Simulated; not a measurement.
# The substitutional impurity Br_S in Al2HgS4 (I-4) at charge 0

One charge state (0) of a substitutional impurity in Al2HgS4 (I-4), run in a cell of 56 host atoms with 1 S taken out and 1 Br put in.

Main program and level: unnamed code; plane-wave PAW DFT, PBEsol; relaxation and single points of a defect supercell.

This is a report of a sequence of runs, with most program output left out.

## 1. The starting structure

The cell holds 56 atoms: 16 Al, 8 Hg, 31 S and 1 Br. Its edges and angles: a = 12.839 Å, b = 12.839 Å, c = 12.839 Å, α = 129.2°, β = 129.2°, γ = 74.7°. It derives from Al2HgS4 (space group I-4). Nearest the centre at fractional (0.567, 0.296, 0.501): Br39 at 0.00 Å, Al36 at 2.26 Å, Al37 at 2.27 Å, Hg52 at 2.54 Å, S33 at 3.56 Å, S41 at 3.59 Å, S14 at 3.59 Å, S6 at 3.60 Å.

Known beforehand: the electronic dielectric constant, (6.12, 6.12, 5.71), and the static one, (10.48, 10.48, 9.47), computed on the host (DFPT, PBEsol).

The cell's shortest repeat is 11.0 Å.

The total moment is held at 1 μB.

## 2. Relaxation, PBEsol

Each atom starts 0.03 Å or so off its site in a random direction. Forces are taken at the zone centre alone. The electron count is odd, so at least one spin is unpaired; this run locks the moment at 1 μB.

File q0_M1.relax/input.yaml:

```yaml
crystal:
  lattice:
    - [-5.50830388, 5.50830388, 10.20565137]
    - [5.50830388, -5.50830388, 10.20565137]
    - [5.50830388, 5.50830388, -10.20565137]
  atoms:
    - { symbol: Al, position: [0.125, 0.375, 0.25] }
    - { symbol: Al, position: [0.25, 0.25, 0.0] }
    - { symbol: Hg, position: [0.0, 0.0, 0.0] }
    - { symbol: S, position: [0.06738923, 0.29578244, 0.00051795] }
    - { symbol: S, position: [0.29526449, 0.06687128, 0.49948205] }
    - { symbol: S, position: [0.20421756, 0.20473551, 0.27160679] }
    - { symbol: S, position: [0.43312872, 0.43261077, 0.22839321] }
    - { symbol: Al, position: [0.125, 0.375, 0.75] }
    - { symbol: Al, position: [0.25, 0.25, 0.5] }
    - { symbol: Hg, position: [0.0, 0.0, 0.5] }
    - { symbol: S, position: [0.06738923, 0.29578244, 0.50051795] }
    - { symbol: S, position: [0.29526449, 0.06687128, 0.99948205] }
    - { symbol: S, position: [0.20421756, 0.20473551, 0.77160679] }
    - { symbol: S, position: [0.43312872, 0.43261077, 0.72839321] }
    - { symbol: Al, position: [0.125, 0.875, 0.25] }
    - { symbol: Al, position: [0.25, 0.75, 0.0] }
    - { symbol: Hg, position: [0.0, 0.5, 0.0] }
    - { symbol: S, position: [0.06738923, 0.79578244, 0.00051795] }
    - { symbol: S, position: [0.29526449, 0.56687128, 0.49948205] }
    - { symbol: S, position: [0.20421756, 0.70473551, 0.27160679] }
    - { symbol: S, position: [0.43312872, 0.93261077, 0.22839321] }
    - { symbol: Al, position: [0.125, 0.875, 0.75] }
    - { symbol: Al, position: [0.25, 0.75, 0.5] }
    - { symbol: Hg, position: [0.0, 0.5, 0.5] }
    - { symbol: S, position: [0.06738923, 0.79578244, 0.50051795] }
    - { symbol: S, position: [0.29526449, 0.56687128, 0.99948205] }
    - { symbol: S, position: [0.20421756, 0.70473551, 0.77160679] }
    - { symbol: S, position: [0.43312872, 0.93261077, 0.72839321] }
    - { symbol: Al, position: [0.625, 0.375, 0.25] }
    - { symbol: Al, position: [0.75, 0.25, 0.0] }
    - { symbol: Hg, position: [0.5, 0.0, 0.0] }
    - { symbol: S, position: [0.56738923, 0.29578244, 0.00051795] }
    - { symbol: S, position: [0.79526449, 0.06687128, 0.49948205] }
    - { symbol: S, position: [0.70421756, 0.20473551, 0.27160679] }
    - { symbol: S, position: [0.93312872, 0.43261077, 0.22839321] }
    - { symbol: Al, position: [0.625, 0.375, 0.75] }
    - { symbol: Al, position: [0.75, 0.25, 0.5] }
    - { symbol: Hg, position: [0.5, 0.0, 0.5] }
    - { symbol: Br, position: [0.56738923, 0.29578244, 0.50051795] }
    - { symbol: S, position: [0.79526449, 0.06687128, 0.99948205] }
    - { symbol: S, position: [0.70421756, 0.20473551, 0.77160679] }
    - { symbol: S, position: [0.93312872, 0.43261077, 0.72839321] }
    - { symbol: Al, position: [0.625, 0.875, 0.25] }
    - { symbol: Al, position: [0.75, 0.75, 0.0] }
    - { symbol: Hg, position: [0.5, 0.5, 0.0] }
    - { symbol: S, position: [0.56738923, 0.79578244, 0.00051795] }
    - { symbol: S, position: [0.79526449, 0.56687128, 0.49948205] }
    - { symbol: S, position: [0.70421756, 0.70473551, 0.27160679] }
    - { symbol: S, position: [0.93312872, 0.93261077, 0.22839321] }
    - { symbol: Al, position: [0.625, 0.875, 0.75] }
    - { symbol: Al, position: [0.75, 0.75, 0.5] }
    - { symbol: Hg, position: [0.5, 0.5, 0.5] }
    - { symbol: S, position: [0.56738923, 0.79578244, 0.50051795] }
    - { symbol: S, position: [0.79526449, 0.56687128, 0.99948205] }
    - { symbol: S, position: [0.70421756, 0.70473551, 0.77160679] }
    - { symbol: S, position: [0.93312872, 0.93261077, 0.72839321] }
  host:
    repeats: [2, 2, 2]
    atoms:
      - { symbol: Al, position: [0.25, 0.75, 0.5] }
      - { symbol: Al, position: [0.5, 0.5, 0.0] }
      - { symbol: Hg, position: [0.0, 0.0, 0.0] }
      - { symbol: S, position: [0.13477846, 0.59156487, 0.00103589] }
      - { symbol: S, position: [0.59052898, 0.13374256, 0.99896411] }
      - { symbol: S, position: [0.40843513, 0.40947102, 0.54321358] }
      - { symbol: S, position: [0.86625744, 0.86522154, 0.45678642] }
basis:
  ecutwfc: 420
  xc_grid: 2
hamiltonian:
  xc: pbesol
kpoints:
  mp_grid: { grid: [1, 1, 1] }
magnetization:
  spin_polarized: true
  initial_magnetization: 1
  spin_locking: { lock_magnetization: hard }
scf:
  occupations: { method: fixed }
  max_iter: 60
output:
  forces: true
  charged_corrections:
    epsilon: [6.12, 6.12, 5.71]
    static_epsilon: [10.48, 10.48, 9.47]
    defect_position: [0.572681, 0.29873, 0.506774]
relax:
  f_tol: 0.02
  max_steps: 80
  random_displacement: { amplitude: 0.03, seed: 9629 }
checkpoint:
  write: "../q0_M1.relax.run"
  compress: false
  write_wavefunctions: true
  write_every: 100000
```

The run is started by

```sh
$ dft run input.yaml --threads 4 --pin off --max-ram 6594MiB --backend cpu --events-out ev --progress --plain --runs-dir out
```

The job ended after 31 s (4 threads of AMD EPYC 9R45, shared host; peak memory 2.4 GiB).

Relaxation path:

```tsv
step	energy less that of the first step (eV)	largest force component (eV/Å)
1	0.0000	1.8584
2	-0.9243	0.6599
3	-1.1402	0.1519
4	-1.1689	0.0783
5	-1.1759	0.0512
6	-1.1789	0.0163
7	-1.1789	0.0163
```

The atoms that moved most (Å, from the sites as typed, ahead of the random displacement, the mean shift of all atoms taken out):

```tsv
atom	dx	dy	dz	length
Hg52	0.271	-0.378	0.369	0.594
Al37	-0.162	0.116	0.116	0.231
Al36	0.127	0.095	-0.135	0.208
S7	-0.112	-0.036	0.047	0.126
S34	-0.076	-0.012	0.007	0.078
Br39	0.038	-0.002	0.067	0.077
Hg31	-0.038	-0.032	-0.056	0.075
S19	0.052	-0.018	-0.034	0.065
```

The largest force component ends at 0.0163 eV/Å, within the tolerance of 0.02 eV/Å. The energy fell by 1.18 eV, counted from the randomly displaced start.

Neighbours of Br39 at the end:

```tsv
atom	distance (Å)
Al37	2.475
Al36	2.482
Hg52	3.065
S33	3.614
S6	3.621
S14	3.630
S41	3.637
S21	3.669
```

## 3. Single point on the relaxed structure

This run also reports how far each state near the gap is spread, and the spin density at the nuclei.

File q0_M1.point/input.yaml:

```yaml
crystal:
  checkpoint: "../q0_M1.relax.run"
  host: checkpoint
basis:
  ecutwfc: 420
  xc_grid: 2
hamiltonian:
  xc: pbesol
kpoints:
  mp_grid: { grid: [1, 1, 1] }
magnetization:
  spin_polarized: true
  initial_magnetization: 1
  spin_locking: { lock_magnetization: hard }
scf:
  occupations: { method: fixed }
  max_iter: 60
output:
  forces: true
  eigenvalues: true
  charged_corrections:
    epsilon: [6.12, 6.12, 5.71]
    static_epsilon: [10.48, 10.48, 9.47]
    defect_position: [0.572681, 0.29873, 0.506774]
  eigenstates: { localisation: true }
  populations: true
  efg: {}
checkpoint:
  read: "../q0_M1.relax.run"
  write: "../q0_M1.point.run"
  compress: false
  write_wavefunctions: false
  write_every: 100000
```

It took 8.4 s on 4 threads; peak memory 2.3 GiB.

From eigenstates.tsv, first k-point; energies on the run's zero. The participation number counts the atoms that a state is spread over, of 56; bands count from 0.

```tsv
spin	band	energy (eV)	occupation	participation	largest share on	share
down	194	4.892	1.00	19.8	S28	0.11
down	195	4.901	1.00	26.0	S11	0.09
down	196	4.948	1.00	27.9	S25	0.08
down	197	4.968	1.00	29.4	S56	0.08
down	198	4.985	1.00	38.6	S48	0.05
down	199	4.997	1.00	39.7	S25	0.05
down	200	7.152	0.00	43.1	Hg52	0.05
down	201	7.638	0.00	31.0	Hg52	0.09
down	202	7.686	0.00	33.3	Hg45	0.07
down	203	7.899	0.00	38.0	Hg38	0.06
down	204	8.355	0.00	44.5	Hg52	0.07
up	195	4.888	1.00	25.8	S11	0.10
up	196	4.935	1.00	27.8	S25	0.08
up	197	4.954	1.00	29.3	S56	0.08
up	198	4.974	1.00	38.7	S48	0.05
up	199	4.986	1.00	39.9	S25	0.05
up	200	7.103	1.00	42.9	Hg52	0.05
up	201	7.595	0.00	30.3	Hg52	0.09
up	202	7.648	0.00	32.7	Hg45	0.08
up	203	7.867	0.00	38.0	Hg38	0.06
up	204	8.319	0.00	44.6	Hg52	0.07
up	205	8.574	0.00	52.3	Al30	0.03
```

Under PBEsol at the zone centre alone, the highest filled state is spin up, spread over 43 of 56 atoms, and the lowest empty one, 0.05 eV above it, is spin down, spread over 43 of 56 atoms.

Valence electrons by atom (Löwdin), nearest atoms first, with the excess over far atoms of the same element, which can also hold differences between inequivalent host sites (the log counts sites from 0):

```tsv
atom	distance from the centre (Å)	electrons	excess
Br39	0.08	7.047	-
Al36	2.47	2.475	0.006
Al37	2.49	2.460	-0.009
Hg52	3.13	18.924	0.056
S33	3.58	6.432	-0.010
S6	3.58	6.452	0.010
S41	3.59	6.436	-0.006
S21	3.60	6.453	0.012
```

The atoms' spheres hold 0.46 of the 1 μB, none over 0.03 μB.

Contact couplings A = (2/3) μ0 ge μB gN μN ρs / (2S h), for each element's most abundant magnetic isotope:

```tsv
atom	isotope	distance from the centre (Å)	contact spin density (e/Å³)	A (MHz)
Hg52	199Hg	3.13	19.9	2386.2
Hg38	199Hg	4.15	17.7	2128.1
Hg10	199Hg	5.88	16.6	1991.9
Hg17	199Hg	4.52	16.4	1970.2
Hg24	199Hg	6.75	15.7	1880.0
Hg45	199Hg	5.82	15.3	1834.7
Hg31	199Hg	4.54	14.9	1792.3
Hg3	199Hg	5.76	14.3	1711.7
Br39	79Br	0.08	1.08	180.5
Al37	27Al	2.49	0.355	61.4
```

## 4. A variation

The first relaxation is repeated from another random start, with a change in its input.

File q0_M1.try0/input.yaml:

```yaml
crystal:
  lattice:
    - [-5.50830388, 5.50830388, 10.20565137]
    - [5.50830388, -5.50830388, 10.20565137]
    - [5.50830388, 5.50830388, -10.20565137]
  atoms:
    - { symbol: Al, position: [0.125, 0.375, 0.25] }
    - { symbol: Al, position: [0.25, 0.25, 0.0] }
[... 3 atom lines left out ...]
    - { symbol: S, position: [0.20421756, 0.20473551, 0.27160679] }
[... 7 atom lines left out ...]
    - { symbol: S, position: [0.43312872, 0.43261077, 0.72839321] }
[... 6 atom lines left out ...]
    - { symbol: S, position: [0.43312872, 0.93261077, 0.22839321] }
[... 11 atom lines left out ...]
    - { symbol: S, position: [0.79526449, 0.06687128, 0.49948205] }
    - { symbol: S, position: [0.70421756, 0.20473551, 0.27160679] }
[... 1 atom line left out ...]
    - { symbol: Al, position: [0.625, 0.375, 0.75] }
    - { symbol: Al, position: [0.75, 0.25, 0.5] }
[... 1 atom line left out ...]
    - { symbol: Br, position: [0.56738923, 0.29578244, 0.50051795] }
[... 1 atom line left out ...]
    - { symbol: S, position: [0.70421756, 0.20473551, 0.77160679] }
    - { symbol: S, position: [0.93312872, 0.43261077, 0.72839321] }
[... 9 atom lines left out ...]
    - { symbol: Hg, position: [0.5, 0.5, 0.5] }
[... 1 atom line left out ...]
    - { symbol: S, position: [0.79526449, 0.56687128, 0.99948205] }
[... 1 atom line left out ...]
    - { symbol: S, position: [0.93312872, 0.93261077, 0.72839321] }
  host:
    repeats: [2, 2, 2]
    atoms:
      - { symbol: Al, position: [0.25, 0.75, 0.5] }
      - { symbol: Al, position: [0.5, 0.5, 0.0] }
      - { symbol: Hg, position: [0.0, 0.0, 0.0] }
      - { symbol: S, position: [0.13477846, 0.59156487, 0.00103589] }
      - { symbol: S, position: [0.59052898, 0.13374256, 0.99896411] }
      - { symbol: S, position: [0.40843513, 0.40947102, 0.54321358] }
      - { symbol: S, position: [0.86625744, 0.86522154, 0.45678642] }
basis:
  ecutwfc: 420
  xc_grid: 2
hamiltonian:
  xc: pbesol
kpoints:
  mp_grid: { grid: [1, 1, 1] }
magnetization:
  spin_polarized: true
  initial_magnetization: 1
  spin_locking: { lock_magnetization: hard }
scf:
  occupations: { method: fermi_dirac, width: 0.3 }
  max_iter: 60
output:
  forces: true
  charged_corrections:
    epsilon: [6.12, 6.12, 5.71]
    static_epsilon: [10.48, 10.48, 9.47]
    defect_position: [0.572681, 0.29873, 0.506774]
relax:
  f_tol: 0.02
  max_steps: 40
  random_displacement: { amplitude: 0.03, seed: 9728 }
```

Elapsed: 45 s, on 4 threads; peak memory 2.4 GiB; 2.9 min of CPU time.

The run converged with other settings, drawn as a test and not checked for convergence; the results below rest on the first set.

What was changed: wide smearing.

Its energy stands 0.410 eV below that of the sound run, in free energy, which holds the smearing's entropy term.

From the caveats of place-levels on the PBEsol run of this state at the zone centre alone, each cut to its opening words:

- charge 0 (1 μB): its only k-point is the zone centre, where a defect's energies can be off by tenths of an eV or more
- charge 0 (1 μB): its displacements don't fall off away from the defect: farther atoms stand 0.035 Å off the host's places
- charge 0 (1 μB): flagged: stability check not made

## 5. Results

| Quantity | Value |
| --- | --- |
| charge | 0 |
| total moment | 1.00 μB, locked in the input |
| energy gained in the first finished relaxation of this state as set up | 1.18 eV, from the randomly displaced start |
| largest displacement from the ideal sites | 0.59 Å |
| neighbours of Br39 | Al 2.48, Al 2.48, Hg 3.07, S 3.61, S 3.62, S 3.63, S 3.64, S 3.67 Å |
| move of Br39 off its site | 0.08 Å |
| highest filled state at the first k-point | spin up, spread over 43 of 56 atoms |
| lowest empty state at the first k-point | 0.05 eV above it, spin down, spread over 43 of 56 atoms |

What this shows: At charge 0 the cell relaxes by 1.18 eV from its start (a figure that depends in part on that start) in its first finished relaxation; after the last one (PBEsol) atoms stand up to 0.59 Å from the ideal sites; at the first k-point the highest filled state is spread over 43 of 56 atoms and the lowest empty one lies 0.05 eV above it. place-levels (PBEsol) holds charge 0 at 1 μB, and puts (+1/0) at 1.95 eV and (0/−1) at 2.15 eV above the valence top, with a gap of 2.14 eV. The energy fell by 1.179 eV from the randomly displaced start; against the sites as typed, Hg52 ends farthest off, by 0.59 Å, once the mean shift is taken out. Under PBEsol the spin or a carrier reads as spread out; as far as it is, those hyperfine couplings shrink as the cell grows and aren't those of a centre alone. Keep in mind: sampling at the zone centre alone can move energies of charged and open-shell states by tenths of an eV or more in cells of this size; PBEsol makes the gap too small and tends to spread out bound carriers; spin–orbit coupling, which can matter with heavy atoms, is left out.

[Logs are printed without paths, hosts, clocks, repeated set-up lines and the standing remarks that a program may print on its own settings, such as how far it seeks lower states.]

[Hosts, paths, dates, database ids (printed as entryN), source tags and the programs' standing remarks are cut or masked in the printed files.]

[A defect's name tells the site on which it was built; relaxed atoms can leave that site.]

[For some hosts the program warned that the k-mesh of the response run may be too coarse for force constants and the static dielectric constant; such warnings are not shown here.]
